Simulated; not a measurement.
# Chemical-potential window of hafnon, HfSiO₄, against its binary oxides, the elements and the hafnium silicides

## Problem

Hafnon, HfSiO₄ in the zircon structure (space group $I4_1/amd$), is studied as a protective coating on silicon-based ceramics. There it may touch HfO₂, SiO₂ and silicon, under oxygen pressures that range from air to almost none. Calculations of its point defects also need to know which chemical potentials of Hf, Si and O are compatible with the crystal, because these set the cost of adding or removing an atom.

The formation energies below are 0 K total-energy differences from density-functional theory with the r2SCAN functional. Starting structures of one or more of the runs came from the Crystallography Open Database and the Materials Project.

| quantity | symbol | value | unit | origin |
| --- | --- | --- | --- | --- |
| formation energy of HfSiO₄ from the elements, per formula unit | $\Delta H$ | −20.71 | eV | computed [1] |
| the same for HfO₂ | $\Delta H_A$ | −11.41 | eV | computed [1] |
| the same for SiO₂ | $\Delta H_B$ | −9.065 | eV | computed [1] |
| temperature | $T$ | 1000 | K | chosen condition |
| potential of O at which the widths are compared (middle of the full window) | $\Delta\mu_{\rm O}^{\rm mid}$ | −2.325 | eV | chosen condition |

[1] Computed: unnamed code, plane-wave PAW DFT, r2SCAN; relaxation of a reference phase for chemical potentials.

Constants: $k_B$ = 8.6173×10⁻⁵ eV/K.

The same calculations give the lowest structure of each other computed compound of the three elements:

All other computed compounds of these elements (lowest structure of each composition) (computed: unnamed code, plane-wave PAW DFT, r2SCAN; relaxation of a reference phase for chemical potentials):

| phase | ΔH per formula unit (eV) | ΔH per atom (eV) |
| --- | --- | --- |
| HfO₂ | −11.41 | −3.802 |
| SiO₂ | −9.065 | −3.022 |
| HfSi | −1.715 | −0.8575 |
| Hf₃Si₂ | −4.214 | −0.8428 |
| Hf₂Si | −2.370 | −0.7901 |

Each $\Delta\mu$ is measured from the element in its reference state.

1. At fixed $\Delta\mu_{\rm O}$, between which limits may $\Delta\mu_{\rm Hf}$ lie if neither HfO₂ nor SiO₂ is to precipitate? How wide is this strip?
2. How far can $\Delta\mu_{\rm O}$ be lowered before hafnon ceases to be stable, and which phases coexist with it at that end?
3. How many decades of O₂ pressure does the whole window span at 1000 K?
4. Do the hafnium silicides remove any part of the window?

## Solution

### The strip between the two oxides

Equilibrium with the host crystal requires

$$\Delta\mu_{\rm Hf}+\Delta\mu_{\rm Si}+4\Delta\mu_{\rm O}=\Delta H .$$

No element precipitates if every $\Delta\mu\le 0$. The oxides stay away if

$$\Delta\mu_{\rm Hf}+2\Delta\mu_{\rm O}\le\Delta H_A,\qquad \Delta\mu_{\rm Si}+2\Delta\mu_{\rm O}\le\Delta H_B .$$

The approximation is that 0 K energies stand for the free energies of the solids. Eliminating $\Delta\mu_{\rm Si}$ gives

$$\Delta H-\Delta H_B-2\Delta\mu_{\rm O}\;\le\;\Delta\mu_{\rm Hf}\;\le\;\Delta H_A-2\Delta\mu_{\rm O}.$$

The width does not depend on $\Delta\mu_{\rm O}$. It is the energy released when the two oxides react to form hafnon:

$$\Delta H_r=\Delta H-\Delta H_A-\Delta H_B=-20.71+11.41+9.065=-0.235\ \text{eV},$$

$$w=-\Delta H_r=0.235\ \text{eV}.$$

At the oxygen-rich limit, $\Delta\mu_{\rm O}=0$, the strip runs from $-11.645$ eV (SiO₂ side) to $-11.41$ eV (HfO₂ side). Both edges rise by 2 eV for each eV by which $\Delta\mu_{\rm O}$ is lowered.

### Reduction of silica and the oxygen-poor end

SiO₂ is the less stable oxide and is reduced first, at

$$\Delta\mu_{\rm O}^{B}=\frac{\Delta H_B}{2}=\frac{-9.065}{2}=-4.532\ \text{eV}.$$

The width found above therefore holds at the chosen $\Delta\mu_{\rm O}^{\rm mid}=-2.325$ eV. Below $\Delta\mu_{\rm O}^{B}$, silicon replaces SiO₂ as the competitor, and $\Delta\mu_{\rm Si}\le 0$ becomes the lower bound, $\Delta\mu_{\rm Hf}\ge\Delta H-4\Delta\mu_{\rm O}$. This edge rises faster than the HfO₂ edge and meets it at

$$\Delta\mu_{\rm O}^{\min}=\frac{\Delta H-\Delta H_A}{4-2}=\frac{-20.71+11.41}{2}=\frac{-9.300}{2}=-4.650\ \text{eV}.$$

The potential of hafnium there is

$$\Delta\mu_{\rm Hf}=\Delta H_A-2\Delta\mu_{\rm O}^{\min}=-11.41+9.300=-2.110\ \text{eV}.$$

At this corner hafnon coexists with HfO₂ and silicon. Equilibrium with silicon is possible only over the last 0.118 eV of the window, between $\Delta\mu_{\rm O}^{B}$ and $\Delta\mu_{\rm O}^{\min}$.

### The span in oxygen pressure

For an ideal gas of O₂, $\Delta\mu_{\rm O}=\tfrac12 k_BT\ln p+\text{const}(T)$. With $k_BT=8.6173\times10^{-5}\ \text{eV/K}\times1000\ \text{K}=0.08617$ eV, the window from $\Delta\mu_{\rm O}=0$ to its lower end spans

$$\Delta\log_{10}p=\frac{-2\Delta\mu_{\rm O}^{\min}}{k_BT\ln 10}=\frac{9.300}{0.08617\,\ln 10}=46.9 .$$

This is a formal span. At 1000 K, oxygen at ordinary pressure already lies well below $\Delta\mu_{\rm O}=0$, so the uppermost decades belong to pressures at which the ideal-gas law no longer holds.

### The silicides

Throughout the window $\Delta\mu_{\rm Hf}$ is at most $-2.110$ eV and $\Delta\mu_{\rm Si}$ at most zero. A silicide can therefore precipitate only if its formation energy per Hf atom lies below $-2.110$ eV. The tabulated values are about $-1.7$ eV for HfSi, $-1.4$ eV for Hf₃Si₂ and $-1.2$ eV for Hf₂Si. None of them reaches any part of the window, and neither does metallic hafnium.

The known disilicide HfSi₂ is absent from the table, and as the silicide richest in silicon it is the most likely to matter at the corner. It would cut the corner if its formation energy were below $-2.110$ eV per formula unit. The loss would be small. Along the HfO₂ edge both $\Delta\mu_{\rm Hf}$ and $\Delta\mu_{\rm Si}$ vary as $-2\Delta\mu_{\rm O}$, so $\Delta\mu_{\rm Hf}+2\Delta\mu_{\rm Si}$ varies as $-6\Delta\mu_{\rm O}$. A disilicide more stable than the threshold by 0.3 eV would raise the oxygen-poor end by only 0.05 eV.

### Comparison with the full set of computed phases

| quantity | estimate | reference | unit | estimate less reference |
| --- | --- | --- | --- | --- |
| O-poor end | −4.650 | −4.651 (a) | eV | +0.0010 |
| width in the potential of Hf at the middle | 0.235 | 0.237 (b) | eV | −0.0020 |

(a) Linear programme over all phases of the table and the elements; bounded by Si, HfO₂.

(b) Linear programme over all phases of the table and the elements; bounded by HfO₂, SiO₂.

The reference is a linear programme over all the computed phases and the elements. Both results agree with it: $\Delta H$ and $\Delta H_A$ are printed to 0.01 eV, and this rounding alone covers the differences. The other computed phases thus do not narrow the two-oxide window at all. Since the reference rests on the same energies, the agreement confirms the choice of competing phases and says nothing about the accuracy of the functional.

That accuracy matters most for the strip, which is a small difference of large energies. An error of 0.02 eV per atom in the reaction energy, a plausible size for this level, amounts to about 0.1 eV per formula unit, or roughly half the width. The energy of the O₂ molecule cancels from the width, and errors common to the three oxides cancel in part. Temperature acts on the strip too: hafnon is known to decompose into its oxides at high temperature, where the free energy of reaction, and with it the width, falls to zero.

The oxygen-poor end lacks the first of these cancellations. An error in the energy of O₂ shifts it one for one per O atom; a rough 0.1 eV would move the end by about one decade of pressure at 1000 K. The great length of the window in oxygen potential is therefore secure, while its narrow width in the hafnium potential is known only roughly.

Measured cost of this study's runs, whether or not they are used above (cutoff 500 eV), on shared hosts:

| run | level | formula | atoms | k-mesh | hardware | wall time |
| --- | --- | --- | --- | --- | --- | --- |
| relaxation of atoms | r2SCAN, spin-polarised | O | 2 | 1×1×1 | 1 thread of Arm Neoverse V2 | 7.2 min |
| cell relaxation | r2SCAN | HfO2 | 12 | 6×5×5 | 4 threads of Arm Neoverse N1 | 4.8 min |
| cell relaxation | r2SCAN | HfSi | 8 | 6×10×8 | 1 thread of Arm Neoverse V2 | 11 min |
| cell relaxation | r2SCAN | Hf2Si | 6 | 10×10×10 | 1 thread of Arm Neoverse V2 | 5.6 min |
| cell relaxation | r2SCAN | SiO2 | 9 | 6×6×5 | 4 threads of AMD EPYC 9R45 (Zen 5) | 9.9 s |
| cell relaxation | r2SCAN | Hf3Si2 | 10 | 6×6×11 | 4 threads of AMD EPYC 7R43 (Zen 3) | 2.2 min |
| cell relaxation | r2SCAN | Hf | 2 | 14×14×8 | 1 thread of Arm Neoverse V2 | 1.9 min |
| cell relaxation | r2SCAN | Si | 2 | 9×9×9 | 1 thread of Arm Neoverse V2 | 8 s |
| cell relaxation | r2SCAN | HfSiO4 | 12 | 6×6×6 | 1 thread of Arm Neoverse V1 | 2.6 min |
